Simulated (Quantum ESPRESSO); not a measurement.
# E(M) of MnNi3

Aim: the energy of MnNi3 as a function of the total spin moment of its primitive cell.

Program: Quantum ESPRESSO 7.5. Level of theory: PBE; plane waves with GBRV 1.5 PBE potentials, no spin-orbit coupling. Results are calculated unless marked as measured.

## 1. The structure

The structure is cubic, space group Pm-3m (No. 221). Conventional cell: a = 3.593 Å, b = 3.593 Å, c = 3.593 Å, α = 90.00°, β = 90.00°, γ = 90.00°. Nearest to Mn lie 12 Ni at 2.54 Å. Ni has 4 Mn at 2.54 Å and 8 Ni at 2.54 Å nearest. Farther neighbours are not listed.

The cell comes from the Crystallography Open Database.

## 2. No moment imposed

The input, pw.in:

```
&CONTROL
  calculation = 'scf'
  prefix = 'pwscf'
  outdir = './tmp'
  pseudo_dir = './pseudo'
  disk_io = 'nowf'
/
&SYSTEM
  ibrav = 0
  nat = 4
  ntyp = 2
  ecutwfc = 40
  ecutrho = 280
  nbnd = 48
  occupations = 'smearing'
  smearing = 'fd'
  degauss = 0.00734986
  nspin = 2
  starting_magnetization(1) = 0.2333
  starting_magnetization(2) = 0.0556
/
&ELECTRONS
  conv_thr = 8d-09
  electron_maxstep = 150
  mixing_beta = 0.3
/
ATOMIC_SPECIES
Mn     54.9380 mn_pbe_v1.5.uspp.F.UPF
Ni     58.6934 ni_pbe_v1.4.uspp.F.UPF
CELL_PARAMETERS bohr
   6.7897859658    0.0000000000    0.0000000000
   0.0000000000    6.7897859658    0.0000000000
   0.0000000000    0.0000000000    6.7897859658
ATOMIC_POSITIONS crystal
Mn      0.0000000000    0.0000000000    0.0000000000
Ni      0.0000000000    0.5000000000    0.5000000000
Ni      0.5000000000    0.0000000000    0.5000000000
Ni      0.5000000000    0.5000000000    0.0000000000
K_POINTS automatic
8 8 8 0 0 0
```

Started as:

```
> OMP_NUM_THREADS=1 mpirun -n 2 pw.x -nk 2 -in pw.in > pw.out
```

Log:

```text
Program PWSCF v.7.5 starts

     Message from routine setup:
     using ibrav=0 with symmetry is DISCOURAGED, use correct ibrav instead

     K-points division:     npool     =       2
     Subspace diagonalization in iterative solution of the eigenvalue problem:

     G-vector sticks info
     --------------------
     sticks:   dense  smooth     PW     G-vecs:    dense   smooth      PW
     Sum        1033     593    185                24837    10779    1935

     Using Slab Decomposition

     bravais-lattice index     =            0
     lattice parameter (alat)  =       6.7898  a.u.
     unit-cell volume          =     313.0172 (a.u.)^3
     number of atoms/cell      =            4
     number of atomic types    =            2
     number of electrons       =        69.00
     number of Kohn-Sham states=           48
     kinetic-energy cutoff     =      40.0000  Ry
     charge density cutoff     =     280.0000  Ry
     scf convergence threshold =      8.0E-09
     mixing beta               =       0.3000
     number of iterations used =            8  plain     mixing
     Exchange-correlation=  SLA  PW   PBX  PBC
                           (   1   4   3   4   0   0   0)

     celldm(1)=   6.789786  celldm(2)=   0.000000  celldm(3)=   0.000000
     celldm(4)=   0.000000  celldm(5)=   0.000000  celldm(6)=   0.000000

     crystal axes: (cart. coord. in units of alat)
               a(1) = (   1.000000   0.000000   0.000000 )
               a(2) = (   0.000000   1.000000   0.000000 )
               a(3) = (   0.000000   0.000000   1.000000 )

     reciprocal axes: (cart. coord. in units 2 pi/alat)
               b(1) = (  1.000000  0.000000  0.000000 )
               b(2) = (  0.000000  1.000000  0.000000 )
               b(3) = (  0.000000  0.000000  1.000000 )

     PseudoPot. # 1 for Mn read from file:
     mn_pbe_v1.5.uspp.F.UPF
     Pseudo is Ultrasoft + core correction, Zval = 15.0
     Generated by new atomic code, or converted to UPF format
     Using radial grid of  859 points,  6 beta functions with:
                l(1) =   0
                l(2) =   0
                l(3) =   1
                l(4) =   1
                l(5) =   2
                l(6) =   2
     Q(r) pseudized with  8 coefficients,  rinner =    0.950   0.950   0.950
                                                       0.950   0.950

     PseudoPot. # 2 for Ni read from file:
     ni_pbe_v1.4.uspp.F.UPF
     Pseudo is Ultrasoft + core correction, Zval = 18.0
     Generated by new atomic code, or converted to UPF format
     Using radial grid of  865 points,  6 beta functions with:
                l(1) =   0
                l(2) =   0
                l(3) =   1
                l(4) =   1
                l(5) =   2
                l(6) =   2
     Q(r) pseudized with 10 coefficients,  rinner =    0.980   0.980   0.980
                                                       0.980   0.980

     atomic species   valence    mass     pseudopotential
     Mn               15.00    54.93800     Mn( 1.00)
     Ni               18.00    58.69340     Ni( 1.00)

     Starting magnetic structure
     atomic species   magnetization
     Mn              0.233
     Ni              0.056

     48 Sym. Ops., with inversion, found

   Cartesian axes

     site n.     atom                  positions (alat units)
         1        Mn     tau(   1) = (   0.0000000   0.0000000   0.0000000  )
         2        Ni     tau(   2) = (   0.0000000   0.5000000   0.5000000  )
         3        Ni     tau(   3) = (   0.5000000   0.0000000   0.5000000  )
         4        Ni     tau(   4) = (   0.5000000   0.5000000   0.0000000  )

     number of k points=    35  Fermi-Dirac smearing, width (Ry)=  0.0073
                       cart. coord. in units 2pi/alat
        k(    1) = (   0.0000000   0.0000000   0.0000000), wk =   0.0019531
        k(    2) = (   0.0000000   0.0000000   0.1250000), wk =   0.0117188
        k(    3) = (   0.0000000   0.0000000   0.2500000), wk =   0.0117188
        k(    4) = (   0.0000000   0.0000000   0.3750000), wk =   0.0117188
        k(    5) = (   0.0000000   0.0000000  -0.5000000), wk =   0.0058594
        [... 30 further k-points ...]

     Dense  grid:    24837 G-vectors     FFT dimensions: (  40,  40,  40)

     Smooth grid:    10779 G-vectors     FFT dimensions: (  27,  27,  27)

     Check: negative core charge=   -0.000039
     Generating pointlists ...
     new r_m :   0.2917 (alat units)  1.9805 (a.u.) for type    1
     new r_m :   0.2917 (alat units)  1.9805 (a.u.) for type    2

     Initial potential from superposition of free atoms

     starting charge      62.4999, renormalised to      69.0000
     Starting wfcs are   52 randomized atomic wfcs

     Self-consistent Calculation

     iteration #  1     ecut=    40.00 Ry     beta= 0.30
     Davidson diagonalization with overlap
     ethr =  1.00E-02,  avg # of iterations =  3.8

     total energy              =   -1217.74252513 Ry
     estimated scf accuracy    <      96.01519191 Ry

     total magnetization       =     2.14 Bohr mag/cell
     absolute magnetization    =     2.15 Bohr mag/cell

     iteration #  2     ecut=    40.00 Ry     beta= 0.30
     Davidson diagonalization with overlap
     ethr =  1.00E-02,  avg # of iterations =  3.0

     total energy              =   -1237.31104991 Ry
     estimated scf accuracy    <      42.21922829 Ry

     total magnetization       =     0.25 Bohr mag/cell
     absolute magnetization    =     0.29 Bohr mag/cell

     iteration #  3     ecut=    40.00 Ry     beta= 0.30
     Davidson diagonalization with overlap
     ethr =  1.00E-02,  avg # of iterations =  3.1

     total energy              =   -1240.38100356 Ry
     estimated scf accuracy    <       3.09917878 Ry

     total magnetization       =     5.01 Bohr mag/cell
     absolute magnetization    =     5.20 Bohr mag/cell

     [... further iterations left out ...]

     iteration # 18     ecut=    40.00 Ry     beta= 0.30
     Davidson diagonalization with overlap
     ethr =  2.10E-09,  avg # of iterations =  2.0

     negative rho (up, down):  0.000E+00 9.371E-05

     total energy              =   -1241.07663086 Ry
     estimated scf accuracy    <       0.00000194 Ry

     total magnetization       =     4.92 Bohr mag/cell
     absolute magnetization    =     5.36 Bohr mag/cell

     iteration # 19     ecut=    40.00 Ry     beta= 0.30
     Davidson diagonalization with overlap
     ethr =  2.10E-09,  avg # of iterations =  1.0

     negative rho (up, down):  0.000E+00 9.339E-05

     total energy              =   -1241.07663122 Ry
     estimated scf accuracy    <       0.00000008 Ry

     total magnetization       =     4.92 Bohr mag/cell
     absolute magnetization    =     5.36 Bohr mag/cell

     iteration # 20     ecut=    40.00 Ry     beta= 0.30
     Davidson diagonalization with overlap
     ethr =  1.22E-10,  avg # of iterations =  2.0

     negative rho (up, down):  0.000E+00 9.331E-05

     total energy              =   -1241.07663129 Ry
     estimated scf accuracy    <       0.00000002 Ry

     total magnetization       =     4.92 Bohr mag/cell
     absolute magnetization    =     5.36 Bohr mag/cell

     iteration # 21     ecut=    40.00 Ry     beta= 0.30
     Davidson diagonalization with overlap
     ethr =  2.64E-11,  avg # of iterations =  1.3

     negative rho (up, down):  0.000E+00 9.325E-05

     Magnetic moment per site  (integrated on atomic sphere of radius R)
     atom   1 (R=0.292)  charge= 13.3470  magn=  3.2337
     atom   2 (R=0.292)  charge= 16.8074  magn=  0.5735
     atom   3 (R=0.292)  charge= 16.8074  magn=  0.5735
     atom   4 (R=0.292)  charge= 16.8074  magn=  0.5735

     End of self-consistent calculation

     [... lines left out ...]
     the Fermi energy is    17.0024 ev

!    total energy              =   -1241.07663132 Ry
     estimated scf accuracy    <          1.4E-09 Ry
     smearing contrib. (-TS)   =      -0.01011859 Ry
     internal energy E=F+TS    =   -1241.06651273 Ry

     The total energy is F=E-TS. E is the sum of the following terms:
     one-electron contribution =    -686.57687831 Ry
     hartree contribution      =     384.77804781 Ry
     xc contribution           =    -133.29944568 Ry
     ewald contribution        =    -805.96823655 Ry

     total magnetization       =     4.92 Bohr mag/cell
     absolute magnetization    =     5.36 Bohr mag/cell

     convergence has been achieved in  21 iterations

=------------------------------------------------------------------------------=
   JOB DONE.
=------------------------------------------------------------------------------=
```

Elapsed: 41 s, on 2 MPI ranks of Intel Xeon 6975P-C (Granite Rapids), shared host; peak memory 0.29 GiB.

Spin moment in the atom's sphere by atom:

```csv
atom,spin moment in the atom's sphere (μB)
Mn1,3.23
Ni2,0.57
Ni3,0.57
Ni4,0.57
```

This step gave:

```
smearing term TS       : 0.1377 eV
magnetization          : 4.916 μB
absolute magnetization : 5.359 μB
final state            : ferromagnetic
```

## 3. Moment fixed at 0 μB

The two spin channels are filled to separate Fermi energies, so that the total moment meets the target. Half of the up one less the down one is the slope dE/dM.

Edit pw.in of step 2 so:

```diff
@@ -18,4 +18,5 @@
   nspin = 2
-  starting_magnetization(1) = 0.2333
-  starting_magnetization(2) = 0.0556
+  starting_magnetization(1) = 0.0117
+  starting_magnetization(2) = 0.0028
+  tot_magnetization = 0
 /
```

Log:

```text
     [... lines left out ...]
Program PWSCF v.7.5 starts
     [... lines left out ...]
     number of atoms/cell      =            4
     [... lines left out ...]
     number of electrons       =        69.00 (up:  34.50, down:  34.50)
     number of Kohn-Sham states=           48
     kinetic-energy cutoff     =      40.0000  Ry
     charge density cutoff     =     280.0000  Ry
     scf convergence threshold =      8.0E-09
     [... lines left out ...]
     48 Sym. Ops., with inversion, found
     [... lines left out ...]
     number of k points=    35  Fermi-Dirac smearing, width (Ry)=  0.0073
     [... lines left out ...]
     iteration # 24     ecut=    40.00 Ry     beta= 0.30
     [... lines left out ...]
     Magnetic moment per site  (integrated on atomic sphere of radius R)
     atom   1 (R=0.292)  charge= 13.3638  magn=  0.0007
     atom   2 (R=0.292)  charge= 16.7927  magn= -0.0003
     atom   3 (R=0.292)  charge= 16.7927  magn= -0.0003
     atom   4 (R=0.292)  charge= 16.7927  magn= -0.0003
     [... lines left out ...]
     the spin up/dw Fermi energies are    17.0817   17.0818 ev
!    total energy              =   -1240.99756926 Ry
     estimated scf accuracy    <          5.6E-09 Ry
     smearing contrib. (-TS)   =      -0.02487869 Ry
     [... lines left out ...]
     total magnetization       =    -0.00 Bohr mag/cell
     absolute magnetization    =     0.00 Bohr mag/cell
     convergence has been achieved in  24 iterations
```

The job ended after 46 s (2 MPI ranks; peak memory 0.24 GiB; 91 s of CPU time).

This step gave:

```
magnetization                                 : 0 μB
absolute magnetization                        : 0 μB
half the difference of the two Fermi energies : -0.1 meV
largest moment                                : 0 μB
```

## 4. Moment fixed at 1.219 μB

Edit pw.in of step 3 so:

```diff
@@ -13,3 +13,3 @@
   ecutrho = 280
-  nbnd = 48
+  nbnd = 49
   occupations = 'smearing'
@@ -18,5 +18,5 @@
   nspin = 2
-  starting_magnetization(1) = 0.0117
-  starting_magnetization(2) = 0.0028
-  tot_magnetization = 0
+  starting_magnetization(1) = 0.0438
+  starting_magnetization(2) = 0.0104
+  tot_magnetization = 1.219
 /
```

Log:

```text
     [... lines left out ...]
Program PWSCF v.7.5 starts
     [... lines left out ...]
     number of atoms/cell      =            4
     [... lines left out ...]
     number of electrons       =        69.00 (up:  35.11, down:  33.89)
     number of Kohn-Sham states=           49
     kinetic-energy cutoff     =      40.0000  Ry
     charge density cutoff     =     280.0000  Ry
     scf convergence threshold =      8.0E-09
     [... lines left out ...]
     48 Sym. Ops., with inversion, found
     [... lines left out ...]
     number of k points=    35  Fermi-Dirac smearing, width (Ry)=  0.0073
     [... lines left out ...]
     iteration # 25     ecut=    40.00 Ry     beta= 0.30
     [... lines left out ...]
     Magnetic moment per site  (integrated on atomic sphere of radius R)
     atom   1 (R=0.292)  charge= 13.3553  magn=  1.9837
     atom   2 (R=0.292)  charge= 16.7957  magn= -0.2679
     atom   3 (R=0.292)  charge= 16.7957  magn= -0.2679
     atom   4 (R=0.292)  charge= 16.7957  magn= -0.2679
     [... lines left out ...]
     the spin up/dw Fermi energies are    16.9358   17.5392 ev
!    total energy              =   -1241.02012878 Ry
     estimated scf accuracy    <          2.7E-09 Ry
     smearing contrib. (-TS)   =      -0.02305810 Ry
     [... lines left out ...]
     total magnetization       =     1.22 Bohr mag/cell
     absolute magnetization    =     2.94 Bohr mag/cell
     convergence has been achieved in  25 iterations
```

Run time: 50 s. Hardware: 2 MPI ranks; peak memory 0.29 GiB; 1.7 min of CPU time.

Spin moment in the atom's sphere by atom:

```csv
atom,spin moment in the atom's sphere (μB)
Mn1,1.98
Ni2,-0.27
Ni3,-0.27
Ni4,-0.27
```

Numbers from this step:

- magnetization: 1.219 μB
- absolute magnetization: 2.937 μB
- half the difference of the two Fermi energies: -301.7 meV

## 5. Moment fixed at 2.439 μB

Edit pw.in of step 4 so:

```diff
@@ -18,5 +18,5 @@
   nspin = 2
-  starting_magnetization(1) = 0.0438
-  starting_magnetization(2) = 0.0104
-  tot_magnetization = 1.219
+  starting_magnetization(1) = 0.0876
+  starting_magnetization(2) = 0.0208
+  tot_magnetization = 2.439
 /
```

Log:

```text
     [... lines left out ...]
Program PWSCF v.7.5 starts
     [... lines left out ...]
     number of atoms/cell      =            4
     [... lines left out ...]
     number of electrons       =        69.00 (up:  35.72, down:  33.28)
     number of Kohn-Sham states=           49
     kinetic-energy cutoff     =      40.0000  Ry
     charge density cutoff     =     280.0000  Ry
     scf convergence threshold =      8.0E-09
     [... lines left out ...]
     48 Sym. Ops., with inversion, found
     [... lines left out ...]
     number of k points=    35  Fermi-Dirac smearing, width (Ry)=  0.0073
     [... lines left out ...]
     iteration # 21     ecut=    40.00 Ry     beta= 0.30
     [... lines left out ...]
     Magnetic moment per site  (integrated on atomic sphere of radius R)
     atom   1 (R=0.292)  charge= 13.3351  magn=  2.8420
     atom   2 (R=0.292)  charge= 16.8067  magn= -0.1484
     atom   3 (R=0.292)  charge= 16.8067  magn= -0.1484
     atom   4 (R=0.292)  charge= 16.8067  magn= -0.1484
     [... lines left out ...]
     the spin up/dw Fermi energies are    16.9470   17.6576 ev
!    total energy              =   -1241.05063438 Ry
     estimated scf accuracy    <          7.8E-09 Ry
     smearing contrib. (-TS)   =      -0.01923559 Ry
     [... lines left out ...]
     total magnetization       =     2.44 Bohr mag/cell
     absolute magnetization    =     3.54 Bohr mag/cell
     convergence has been achieved in  21 iterations
```

Wall time 41 s (2 MPI ranks); peak memory 0.23 GiB.

Numbers from this step:

| Quantity | Value |
| --- | --- |
| magnetization | 2.439 μB |
| absolute magnetization | 3.537 μB |
| half the difference of the two Fermi energies | -355.3 meV |
| largest moment | 2.842 μB |

## 6. All moments

The runs not shown differ in the target, the start and the number of states alone. The point at 4.92 μB is the free run, entered with slope zero.

The energy over the lowest by total spin moment:

```csv
total spin moment (μB a cell),energy over the lowest (meV a cell)
0.00,1076
1.22,769
2.44,354
3.66,78.9
4.88,0.128
4.92,0
6.10,164
7.32,895
```

dE/dM against total spin moment:

```csv
total spin moment (μB a cell),dE/dM (meV/μB)
0.00,-0.0728
1.22,-302
2.44,-355
3.66,-92.8
4.88,-6.47
4.92,0
6.10,317
7.32,874
```

The largest site moment by total spin moment:

```csv
total spin moment (μB a cell),largest site moment (μB)
0.00,7.1e-4
1.22,1.98
2.44,2.84
3.66,3.11
4.88,3.23
4.92,3.23
6.10,3.44
7.32,3.66
```

## 7. Results

- moment of the free run: 4.92 μB a cell
- energy at zero total moment: 1076 meV a cell over the lowest
- ΔE/ΔM² from the lowest point to 6.10 and to 3.66 μB: 118 and 50 meV/μB²

At zero total moment the site moments vanish, so the 1076 meV a cell is the energy of forming them. The points show one minimum alone. All runs start parallel; opposed orders may lie lower. Energies are free energies at an electronic temperature of 1160 K, which lowers moments and differences where the moments are itinerant.

[Logs and program files are shortened in this print: banners, set-up blocks, solver, clock and traceback lines can be left out without a mark of their own.]

[Logs are printed without paths, hosts, clocks, repeated set-up lines and the standing remarks that a program may print on its own settings, such as how far it seeks lower states.]

[Hosts, paths, dates, database ids (printed as entryN), source tags and the programs' standing remarks are cut or masked in the printed files.]

[Where a cell is said to come from a database of computed structures, the database is the Materials Project.]
